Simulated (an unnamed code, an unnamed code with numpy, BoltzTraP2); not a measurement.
# Band extrema and thermoelectric coefficients of RbLuSe2, part 2 of 3

Aim: where do the bands of RbLuSe2 have their extrema, how heavy are electrons and holes, and what Seebeck coefficient follows?

unnamed code; DFT PBEsol, scalar-relativistic, plane waves, PAW.

So far, gap on the ground-state mesh (eV): step 2 (a first look on a coarse mesh) 1.82; step 3 (relaxing cell and atoms, k-mesh 9×9×9, smearing width 0.02 eV) 1.79. The relaxed cell has a = 4.092, c = 23.539 Å (conventional setting).

### Step 5. Band mesh and path

Transport needs the bands over the whole zone. They are solved at fixed density on 18×18×18 points, with empty bands.

File input.yaml:

```yaml
crystal:
  lattice:
    - [2.0459011606, 1.1812015858, 7.8463961789]
    - [-2.0459011606, 1.1812015858, 7.8463961789]
    - [0.0, -2.3624031717, 7.8463961789]
  atoms:
    - { symbol: Rb, position: [1.0, 0.0, 0.0] }
    - { symbol: Lu, position: [0.5, 0.5, 0.5] }
    - { symbol: Se, position: [0.2314318767, 0.2314318767, 0.2314318767] }
    - { symbol: Se, position: [0.7685681233, 0.7685681233, 0.7685681233] }
kpoints:
  mp_grid: { grid: [9, 9, 9] }
  band_path:
    path:
      - [[0.0, 0.0, 0.0], [0.5, 0.5, 0.5], [0.81822501, 0.18177499, 0.5]]
      - [[0.5, -0.18177499, 0.18177499], [0.5, 0.0, 0.0], [0.0, 0.0, 0.0], [0.3408875, -0.3408875, 0.0]]
      - [[0.6591125, 0.0, 0.3408875], [0.5, 0.0, 0.5], [0.0, 0.0, 0.0]]
    npoints: 8
hamiltonian:
  xc: pbesol
scf:
  occupations: { method: gaussian, width: 0.01 }
  n_extra_bands: 10
output:
  eigenvalues: true
  boltztrap: { nscf_kmesh: [18, 18, 18] }
checkpoint:
  read: start.run
  write: ck
  compress: false
  write_wavefunctions: false
  write_every: 100000
```

Started as:

```sh
> dft run input.yaml --threads 2 --pin off --max-ram 5120MiB --backend cpu --events-out ev --progress --plain --runs-dir out
```

Numbers of over 12 decimals in the logs are rounded to 6 here.

What it wrote:

```text
Warning: checkpoint.read: basis.xc_grid differs: saved 2, current 1 (points along each axis for each point of the dense box; where the key is left out runs that use forces, runs that use the stress, dielectric runs by a finite field, finite-displacement phonons, runs of phonons.displacement_patterns under a GGA or a meta-GGA, phonons by method: dfpt, dielectric runs by the response, runs on support functions, runs on [...]
[...]
Crystal: 4 atoms, lattice volume = 113.771 Å³
Basis set: ecut = 420 eV, 2241 PW (Γ), FFT grids on a1−a3, a2−a3, a3
Bands: 43, of which v1, the nominal top of the filled ones, is band 33 counted from 1 (32 counted from 0)
Symmetry: 12 space group operations
[...]
k-points: 85 of 729
[...]
SCF iter   1: F=—  HF=-28683.634755 eV  |F-HF|=—  |Δ(HF+E_count)|=         —  Δρ=4.77e-7  dr2=2.59e-10  ethr=3.38e-8  ⟨swp⟩=5.8  Hψ=34920  notcnv=0
eigensolver tolerance schedule: the retry pair's looser diagonalisation over-reported the residual by 86267.07 of it (diagonalisation noise at 16.11 of the residual, at the tolerance the schedule requests for it); recorded, not acted on — ethr = c·dr2/N_el stays at c = 1.0e-1
[...]
SCF iter   2: F=-28683.634758 eV  HF=-28683.634758 eV  |F-HF|=2.76e-10  |Δ(HF+E_count)|=   2.02e-6  Δρ=2.74e-7  dr2=1.09e-10  ethr=1.00e-12  ⟨swp⟩=9.3  Hψ=23105  notcnv=0
SCF 1 converged in 2 iterations: F = -28683.634758 eV  dr2 = 1.09e-10
[...]
NSCF: frozen V_eff on 59 k-points
[...]
SCF converged after 2 iterations
Free energy (F): -28683.634758 eV
[...]
Internal energy: -28683.634758 eV  (E = F + TS)
E sigma→0 (E₀):  -28683.634758 eV
Fermi energy:    9.053767 eV
[...]
--- Band table (eV; the first three rows and the last of 85) ---
  k-point 0: bands = [... 29 lower, 6.4201, 7.7753, 8.1605, 8.1605, 10.6933, 11.1741, 11.3299, 11.3299, ... 6 higher]
  k-point 1: bands = [... 29 lower, 6.4570, 7.4491, 7.7931, 7.9681, 11.0051, 11.1322, 11.6069, 11.8148, ... 6 higher]
  k-point 2: bands = [... 29 lower, 6.4214, 6.5413, 7.5868, 7.6611, 10.7841, 11.6138, 12.1613, 12.5219, ... 6 higher]
  k-point 84: bands = [... 29 lower, 6.4921, 7.2461, 7.5295, 7.8923, 11.0310, 11.6292, 11.7001, 12.2287, ... 6 higher]
```

Wall time 40 s (2 threads of Intel Xeon 6975P-C (Granite Rapids), shared host); peak memory 1.4 GiB; 78 s of CPU time.

The electronic bands at the labelled points (eV, zero at the Fermi level of the run; v1 is the highest filled band, c1 the lowest empty one):

| point | v4 | v3 | v2 | v1 | c1 | c2 | c3 | c4 |
| --- | --- | --- | --- | --- | --- | --- | --- | --- |
| Γ | -2.63 | -1.28 | -0.89 | -0.89 | 1.64 | 2.12 | 2.28 | 2.28 |
| halfway | -2.61 | -1.77 | -0.95 | -0.95 | 2.13 | 2.27 | 2.30 | 2.30 |
| T | -2.59 | -2.25 | -1.01 | -1.01 | 2.16 | 2.33 | 2.33 | 2.84 |
| halfway | -2.56 | -2.54 | -1.88 | -1.54 | 2.02 | 2.15 | 3.57 | 3.67 |
| H2 | -3.39 | -2.52 | -2.38 | -2.37 | 2.34 | 3.12 | 3.40 | 4.61 |
| jump to H0 | -3.39 | -2.52 | -2.38 | -2.37 | 2.34 | 3.12 | 3.40 | 4.61 |
| halfway | -2.81 | -2.65 | -2.32 | -2.26 | 2.12 | 3.26 | 3.54 | 3.68 |
| L | -2.45 | -2.42 | -2.38 | -1.96 | 1.30 | 2.90 | 3.63 | 4.03 |
| halfway | -2.81 | -2.49 | -1.56 | -1.47 | 1.65 | 2.73 | 3.24 | 3.50 |
| Γ | -2.63 | -1.28 | -0.89 | -0.89 | 1.64 | 2.12 | 2.28 | 2.28 |
| halfway | -2.99 | -2.57 | -2.02 | -1.57 | 2.35 | 2.56 | 3.23 | 3.86 |
| S0 | -3.40 | -2.53 | -2.41 | -2.34 | 2.36 | 3.23 | 3.31 | 4.63 |
| jump to S2 | -3.40 | -2.53 | -2.41 | -2.34 | 2.36 | 3.23 | 3.31 | 4.63 |
| halfway | -2.87 | -2.53 | -2.38 | -2.09 | 1.52 | 3.32 | 3.56 | 4.23 |
| F | -2.75 | -2.52 | -1.91 | -1.84 | 0.86 | 3.04 | 3.97 | 3.99 |
| halfway | -2.75 | -2.46 | -1.64 | -1.61 | 1.64 | 2.78 | 3.22 | 3.64 |
| Γ | -2.63 | -1.28 | -0.89 | -0.89 | 1.64 | 2.12 | 2.28 | 2.28 |

The path shows an indirect gap of 1.76 eV (valence top at Γ, conduction bottom at F). The least direct gap is 2.53 eV.

### Step 6. Effective masses

The curvature is taken from levels at small steps around each extremum, in 13 directions and at two step lengths.

input.yaml, the sections that differ from step 5:

```yaml
kpoints:
  mp_grid: { grid: [9, 9, 9] }
output:
  eigenvalues: true
  eigenstates:
    kpoints:
      - [0.0, -0.5, -0.5]
      - [0.002604922, -0.502604922, -0.5]
      - [0.001503953, -0.498496047, -0.503007905]
      - [0.009990342, -0.490009658, -0.490009658]
      - [0.002905413, -0.500778503, -0.50212691]
      - [0.000778503, -0.502905413, -0.49787309]
      - [0.008906197, -0.49477772, -0.492935761]
      - [-0.00522228, -0.508906197, -0.507064239]
      [... 151 more points cut here ...]
# crystal, hamiltonian, scf, checkpoint: as in step 5
```

What it wrote:

```text
[...]
Crystal: 4 atoms, lattice volume = 113.771 Å³
Basis set: ecut = 420 eV, 2241 PW (Γ), FFT grids on a1−a3, a2−a3, a3
Bands: 43, of which v1, the nominal top of the filled ones, is band 33 counted from 1 (32 counted from 0)
Symmetry: 12 space group operations
[...]
k-points: 85 of 729
[...]
SCF iter   2: F=-28683.634758 eV  HF=-28683.634758 eV  |F-HF|=2.76e-10  |Δ(HF+E_count)|=   2.02e-6  Δρ=2.74e-7  dr2=1.09e-10  ethr=1.00e-12  ⟨swp⟩=9.3  Hψ=23105  notcnv=0
SCF 1 converged in 2 iterations: F = -28683.634758 eV  dr2 = 1.09e-10
[...]
SCF converged after 2 iterations
Free energy (F): -28683.634758 eV
[...]
Internal energy: -28683.634758 eV  (E = F + TS)
E sigma→0 (E₀):  -28683.634758 eV
Fermi energy:    9.053767 eV
[...]
--- Band table (eV; the first three rows and the last of 85) ---
  k-point 0: bands = [... 29 lower, 6.4201, 7.7753, 8.1605, 8.1605, 10.6933, 11.1741, 11.3299, 11.3299, ... 6 higher]
  k-point 1: bands = [... 29 lower, 6.4570, 7.4491, 7.7931, 7.9681, 11.0051, 11.1322, 11.6069, 11.8148, ... 6 higher]
  k-point 2: bands = [... 29 lower, 6.4214, 6.5413, 7.5868, 7.6611, 10.7841, 11.6138, 12.1613, 12.5219, ... 6 higher]
  k-point 84: bands = [... 29 lower, 6.4921, 7.2461, 7.5295, 7.8923, 11.0310, 11.6292, 11.7001, 12.2287, ... 6 higher]
```

Wall time 14 s (2 threads); peak memory 0.68 GiB; 27 s of CPU time.

Numbers from this step:

```
gap                             : 1.759 eV
least direct gap at the extrema : 2.533 eV
```

Principal masses from central differences at 0.008 and 0.03 1/Å; none where several bands meet, where no mass tensor could be fitted or where the gap at the point is too small for a parabola. Band extrema:

| band | point | k1 | k2 | k3 | valleys in the zone | degeneracy | E - E_VBM (eV) | direct gap there (eV) | m1 (m_e) | m2 (m_e) | m3 (m_e) | DOS mass of one valley (m_e) | conductivity mass (m_e) | non-parabolicity (1/eV) |
| --- | --- | --- | --- | --- | --- | --- | --- | --- | --- | --- | --- | --- | --- | --- |
| conduction | F | 0 | -0.5 | -0.5 | 3 | 1 | 1.759 | 2.701 | 0.251 | 0.477 | 1.8 | 0.6 | 0.453 | - |
| conduction | Γ | 0 | 0 | 0 | 1 | 1 | 2.533 | 2.533 | 0.188 | 0.314 | 0.314 | 0.264 | 0.257 | - |
| valence | Γ | 0 | 0 | 0 | 1 | 2 | 0 | 2.533 | - | - | - | - | - | - |

Cartesian directions of the cell. Directional masses, by row:

| band | point | branch from the edge | offset from the edge (eV) | m along 100 (m_e) | m along 010 (m_e) | m along 001 (m_e) | m along 110 (m_e) | m along 101 (m_e) | m along 011 (m_e) | m along 111 (m_e) |
| --- | --- | --- | --- | --- | --- | --- | --- | --- | --- | --- |
| conduction | F | 1 | 0 | 0.566 | 0.309 | 0.618 | 0.816 | 0.925 | 0.481 | 1.4 |
| conduction | Γ | 1 | 0 | 0.314 | 0.314 | 0.188 | 0.314 | 0.235 | 0.235 | 0.257 |
| valence | Γ | 1 | 0 | 0.657 | 0.658 | 2.13 | 0.657 | 1.02 | 0.849 | 0.958 |
| valence | Γ | 2 | 0 | 0.159 | 0.159 | 2.13 | 0.159 | 0.295 | 0.313 | 0.224 |

Band alignment, in eV, zero at the valence-band maximum:

|  | energy (eV) |
| --- | --- |
| conduction F | 1.76 |
| conduction Γ | 2.53 |
| valence Γ | 0.00 |
| valence Γ | 0.00 |

The refined gap is 1.759 eV, 28 meV under the value on the ground-state mesh, which misses an extremum. Spin–orbit coupling is left out, and with these heavy atoms it can move the edges and change the masses.

### Step 7. Transport from the interpolated bands

Boltzmann transport with one relaxation time: doping only moves the chemical potential, and τ drops out of the Seebeck and Hall coefficients.

This step: DFT PBEsol, scalar-relativistic, plane waves, PAW (unnamed code with numpy post-processing).

Numbers from this step:

```yaml
hole_density_of_states_mass_at_300_k: 1.23 m_e, all valleys
electron_density_of_states_mass_at_300_k: 1.27 m_e, all valleys; rough where light
gap_used: 1.759 eV
```

Rigid bands, constant relaxation time; rows that the mesh does not resolve are left out; y agrees with x. Transport, by row, the first 40 of 48 rows:

| T (K) | doping (cm^-3, + holes) | mu - E_VBM (eV) | S x (uV/K) | S z (uV/K) | sigma/tau x (1/(Ω m s)) | sigma/tau z (1/(Ω m s)) | kappa_e/tau x (W/(m K s)) | kappa_e/tau z (W/(m K s)) | S² sigma/tau x (W/(m K² s)) | S² sigma/tau z (W/(m K² s)) | R_H, B along z (cm³/C) | Lorenz number (1e-8 V²/K²) | conductivity mass (m_e) | minority/majority carriers | mean S with tau ~ 1/DOS (uV/K) |
| --- | --- | --- | --- | --- | --- | --- | --- | --- | --- | --- | --- | --- | --- | --- | --- |
| 300 | -1.00e21 | 2.021 | -42 | -34 | 6.11e19 | 3.27e19 | 4.36e14 | 2.26e14 | 1.08e11 | 3.79e10 | -0.00394 | 2.36 | 0.546 | 3.90e-36 | -19.7 |
| 300 | -3.00e20 | 1.878 | -84.2 | -79.4 | 1.95e19 | 1.17e19 | 1.30e14 | 7.56e13 | 1.38e11 | 7.37e10 | -0.0134 | 2.2 | 0.5 | 3.20e-33 | -53.6 |
| 300 | -1.00e20 | 1.808 | -149.4 | -145.2 | 6.65e18 | 4.13e18 | 4.03e13 | 2.43e13 | 1.49e11 | 8.70e10 | -0.0404 | 2.01 | 0.485 | 1.40e-31 | -111.1 |
| 300 | -3.00e19 | 1.761 | -240.3 | -236.4 | 2.01e18 | 1.26e18 | 1.15e13 | 7.00e12 | 1.16e11 | 7.06e10 | -0.135 | 1.9 | 0.48 | 3.00e-30 | -195.5 |
| 300 | -1.00e19 | 1.728 | -330.9 | -327 | 6.71e17 | 4.24e17 | 3.77e12 | 2.30e12 | 7.34e10 | 4.53e10 | -0.404 | 1.86 | 0.479 | 3.20e-29 | -283.1 |
| 300 | -3.00e18 | 1.695 | -433.1 | -429.3 | 2.01e17 | 1.27e17 | 1.12e12 | 6.86e11 | 3.78e10 | 2.35e10 | -1.35 | 1.85 | 0.478 | 3.80e-28 | -384.2 |
| 300 | -1.00e18 | 1.666 | -527.3 | -523.6 | 6.71e16 | 4.25e16 | 3.74e11 | 2.28e11 | 1.87e10 | 1.16e10 | -4.04 | 1.84 | 0.478 | 3.50e-27 | -478 |
| 300 | -1.00e17 | 1.607 | -725.6 | -721.8 | 6.71e15 | 4.25e15 | 3.74e10 | 2.28e10 | 3.53e9 | 2.21e9 | -40.4 | 1.84 | 0.478 | 3.50e-25 | -676.1 |
| 300 | 1.00e17 | 0.1509 | 727.1 | 694.3 | 6.36e15 | 8.83e14 | 3.74e10 | 3.43e9 | 3.36e9 | 4.25e8 | 98.2 | 1.92 | 0.621 | 3.50e-25 | 659.6 |
| 300 | 1.00e18 | 0.0912 | 529 | 496.1 | 6.36e16 | 8.81e15 | 3.74e11 | 3.42e10 | 1.78e10 | 2.17e9 | 9.82 | 1.92 | 0.622 | 3.50e-27 | 461.6 |
| 300 | 3.00e18 | 0.0623 | 435 | 401.8 | 1.90e17 | 2.63e16 | 1.12e12 | 1.02e11 | 3.60e10 | 4.25e9 | 3.27 | 1.92 | 0.623 | 3.80e-28 | 367.8 |
| 300 | 1.00e19 | 0.0295 | 333.5 | 299.5 | 6.33e17 | 8.63e16 | 3.74e12 | 3.38e11 | 7.03e10 | 7.74e9 | 0.975 | 1.93 | 0.626 | 3.20e-29 | 267.3 |
| 300 | 3.00e19 | -0.0034 | 244.8 | 208.5 | 1.88e18 | 2.47e17 | 1.12e13 | 9.85e11 | 1.13e11 | 1.08e10 | 0.32 | 1.95 | 0.634 | 3.00e-30 | 181.2 |
| 300 | 1.00e20 | -0.0487 | 158.2 | 114.5 | 6.08e18 | 7.08e17 | 3.72e13 | 2.95e12 | 1.52e11 | 9.27e9 | 0.0925 | 2 | 0.657 | 1.60e-31 | 102.9 |
| 300 | 3.00e20 | -0.1103 | 92.6 | 35.4 | 1.73e19 | 1.38e18 | 1.06e14 | 6.71e12 | 1.49e11 | 1.73e9 | 0.0293 | 2.02 | 0.703 | 4.80e-33 | 60.4 |
| 300 | 1.00e21 | -0.2404 | 31.3 | 11.6 | 4.79e19 | 1.36e18 | 3.22e14 | 1.59e13 | 4.69e10 | 1.81e8 | 0.00858 | 2.26 | 0.87 | 9.40e-36 | 16.3 |
| 600 | -1.00e21 | 2.01 | -82.3 | -63.5 | 6.02e19 | 3.09e19 | 8.13e14 | 3.62e14 | 4.08e11 | 1.25e11 | -0.00391 | 2.19 | 0.558 | 1.50e-18 | -41.6 |
| 600 | -3.00e20 | 1.859 | -149 | -137.3 | 1.91e19 | 1.10e19 | 2.35e14 | 1.20e14 | 4.24e11 | 2.07e11 | -0.0133 | 2 | 0.516 | 9.20e-17 | -103.4 |
| 600 | -1.00e20 | 1.772 | -229.9 | -219.9 | 6.47e18 | 3.85e18 | 7.54e13 | 3.99e13 | 3.42e11 | 1.86e11 | -0.0401 | 1.89 | 0.503 | 1.50e-15 | -180.7 |
| 600 | -3.00e19 | 1.698 | -328.5 | -319 | 1.95e18 | 1.17e18 | 2.22e13 | 1.19e13 | 2.11e11 | 1.20e11 | -0.134 | 1.84 | 0.499 | 2.00e-14 | -277.2 |
| 600 | -1.00e19 | 1.638 | -421.6 | -412.3 | 6.52e17 | 3.93e17 | 7.35e12 | 3.95e12 | 1.16e11 | 6.69e10 | -0.402 | 1.83 | 0.498 | 2.00e-13 | -369.6 |
| 600 | -3.00e18 | 1.575 | -524.8 | -515.6 | 1.96e17 | 1.18e17 | 2.20e12 | 1.18e12 | 5.39e10 | 3.14e10 | -1.34 | 1.82 | 0.497 | 2.20e-12 | -472.5 |
| 600 | -1.00e18 | 1.518 | -619.3 | -610.1 | 6.53e16 | 3.94e16 | 7.33e11 | 3.94e11 | 2.50e10 | 1.47e10 | -4.02 | 1.82 | 0.497 | 2.00e-11 | -566.9 |
| 600 | -1.00e17 | 1.398 | -817.6 | -808.4 | 6.53e15 | 3.94e15 | 7.32e10 | 3.94e10 | 4.37e9 | 2.58e9 | -40.2 | 1.82 | 0.497 | 2.00e-9 | -765.3 |
| 600 | 1.00e17 | 0.3634 | 821.4 | 771.1 | 5.76e15 | 5.53e14 | 5.62e10 | 4.96e9 | 3.88e9 | 3.29e8 | 92.5 | 1.62 | 0.7 | 2.00e-9 | 762.3 |
| 600 | 1.00e18 | 0.2442 | 623 | 572.7 | 5.76e16 | 5.53e15 | 5.62e11 | 4.96e10 | 2.23e10 | 1.81e9 | 9.25 | 1.62 | 0.701 | 2.00e-11 | 564 |
| 600 | 3.00e18 | 0.1871 | 528.5 | 478.2 | 1.73e17 | 1.65e16 | 1.69e12 | 1.49e11 | 4.82e10 | 3.78e9 | 3.08 | 1.62 | 0.701 | 2.20e-12 | 469.7 |
| 600 | 1.00e19 | 0.1239 | 425.3 | 374.9 | 5.74e17 | 5.45e16 | 5.61e12 | 4.97e11 | 1.04e11 | 7.66e9 | 0.923 | 1.62 | 0.703 | 2.00e-13 | 367 |
| 600 | 3.00e19 | 0.0644 | 332 | 281.6 | 1.71e18 | 1.58e17 | 1.68e13 | 1.50e12 | 1.89e11 | 1.26e10 | 0.306 | 1.63 | 0.707 | 2.10e-14 | 275.5 |
| 600 | 1.00e20 | -0.0072 | 232.8 | 182.9 | 5.61e18 | 4.74e17 | 5.54e13 | 5.17e12 | 3.04e11 | 1.58e10 | 0.0908 | 1.65 | 0.723 | 1.60e-15 | 181.5 |
| 600 | 3.00e20 | -0.0888 | 147.4 | 107.1 | 1.60e19 | 1.07e18 | 1.63e14 | 1.73e13 | 3.48e11 | 1.23e10 | 0.0297 | 1.73 | 0.765 | 1.10e-16 | 107.8 |
| 600 | 1.00e21 | -0.2297 | 65.6 | 156.3 | 4.45e19 | 2.22e18 | 5.35e14 | 7.02e13 | 1.91e11 | 5.41e10 | 0.00881 | 2.08 | 0.928 | 2.10e-18 | 31.9 |
| 900 | -1.00e21 | 1.992 | -117.3 | -87.7 | 5.90e19 | 2.83e19 | 1.12e15 | 4.23e14 | 8.12e11 | 2.18e11 | -0.00387 | 2.02 | 0.578 | 1.60e-12 | -66.5 |
| 900 | -3.00e20 | 1.825 | -196.7 | -175.2 | 1.86e19 | 1.00e19 | 3.31e14 | 1.40e14 | 7.18e11 | 3.08e11 | -0.0132 | 1.89 | 0.538 | 4.50e-11 | -141.9 |
| 900 | -1.00e20 | 1.716 | -283 | -263.8 | 6.28e18 | 3.51e18 | 1.08e14 | 4.74e13 | 5.03e11 | 2.44e11 | -0.0397 | 1.83 | 0.526 | 5.60e-10 | -226.5 |
| 900 | -3.00e19 | 1.614 | -383.6 | -365.3 | 1.89e18 | 1.07e18 | 3.23e13 | 1.43e13 | 2.79e11 | 1.43e11 | -0.133 | 1.8 | 0.522 | 6.90e-9 | -326.4 |
| 900 | -1.00e19 | 1.526 | -477.4 | -459.3 | 6.32e17 | 3.58e17 | 1.07e13 | 4.76e12 | 1.44e11 | 7.56e10 | -0.398 | 1.8 | 0.521 | 6.40e-8 | -419.9 |
| 900 | -3.00e18 | 1.432 | -580.8 | -562.8 | 1.90e17 | 1.08e17 | 3.22e12 | 1.43e12 | 6.40e10 | 3.41e10 | -1.33 | 1.79 | 0.521 | 7.20e-7 | -523.2 |
| 900 | -1.00e18 | 1.347 | -675.4 | -657.4 | 6.33e16 | 3.59e16 | 1.07e12 | 4.77e11 | 2.89e10 | 1.55e10 | -3.98 | 1.79 | 0.52 | 6.50e-6 | -617.7 |
| 900 | -1.00e17 | 1.168 | -872.5 | -855.5 | 6.33e15 | 3.60e15 | 1.24e11 | 4.91e10 | 4.82e9 | 2.63e9 | -39.7 | 2.03 | 0.52 | 6.50e-4 | -815.2 |

Mean of the diagonal. Seebeck coefficient against p-type doping:

| p-type doping (cm^-3) | 300 K (μV/K) | 600 K (μV/K) | 900 K (μV/K) |
| --- | --- | --- | --- |
| 1.0e17 | 716 | 805 | 863 |
| 1.0e18 | 518 | 606 | 670 |
| 3.0e18 | 424 | 512 | 576 |
| 1.0e19 | 322 | 408 | 473 |
| 3.0e19 | 233 | 315 | 379 |
| 1.0e20 | 144 | 216 | 280 |
| 3.0e20 | 73.5 | 134 | 200 |
| 1.0e21 | 24.7 | 95.8 | 140 |

The density of states has structure finer than the step of the table below, so its rows give means over 0.1 eV, whole bins alone (the curve runs from -1.5 to 3.24 eV). Peaks (eV: height): -1.02: 4.86, -0.68: 3.52, 2.92: 2.41, 3.22: 3.30.

Density of states against energy, zero at the valence-band maximum; means over each step:

| energy (eV) | density of states (states/eV/cell) |
| --- | --- |
| -1.4 | 3.60 |
| -1.3 | 3.73 |
| -1.2 | 3.85 |
| -1.1 | 4.44 |
| -1.0 | 4.61 |
| -0.9 | 3.78 |
| -0.8 | 2.96 |
| -0.7 | 3.22 |
| -0.6 | 3.02 |
| -0.5 | 2.11 |
| -0.4 | 1.47 |
| -0.3 | 0.800 |
| -0.2 | 0.655 |
| -0.1 | 0.456 |
| 0.0 | 0.0790 |
| 0.1 | 0 |
| 0.2 | 0 |
| 0.3 | 0 |
| 0.4 | 0 |
| 0.5 | 0 |
| 0.6 | 0 |
| 0.7 | 0 |
| 0.8 | 0 |
| 0.9 | 0 |
| 1.0 | 0 |
| 1.1 | 0 |
| 1.2 | 0 |
| 1.3 | 0 |
| 1.4 | 0 |
| 1.5 | 0 |
| 1.6 | 0 |
| 1.7 | 0.00190 |
| 1.8 | 0.210 |
| 1.9 | 0.459 |
| 2.0 | 0.661 |
| 2.1 | 0.876 |
| 2.2 | 1.19 |
| 2.3 | 1.32 |
| 2.4 | 1.38 |
| 2.5 | 1.43 |
| 2.6 | 1.52 |
| 2.7 | 1.64 |
| 2.8 | 1.86 |
| 2.9 | 2.31 |
| 3.0 | 1.98 |
| 3.1 | 2.22 |

Settings: bands on 18×18×18 points, 3232 star functions (5 a point), sums on 120×120×120; no shift of the gap.

The thermal density-of-states mass of electrons, 1.3 mₑ, agrees with 1.2 mₑ from the curvature and the valley count.

(Part 2 of 3 ends here.)

[Launcher and loader lines and one remark on files are left out of these logs.]

[Logs are printed without paths, hosts, clocks, repeated set-up lines and the standing remarks that a program may print on its own settings, such as how far it seeks lower states.]

[Hosts, paths, dates, database ids (printed as entryN), source tags and the programs' standing remarks are cut or masked in the printed files.]
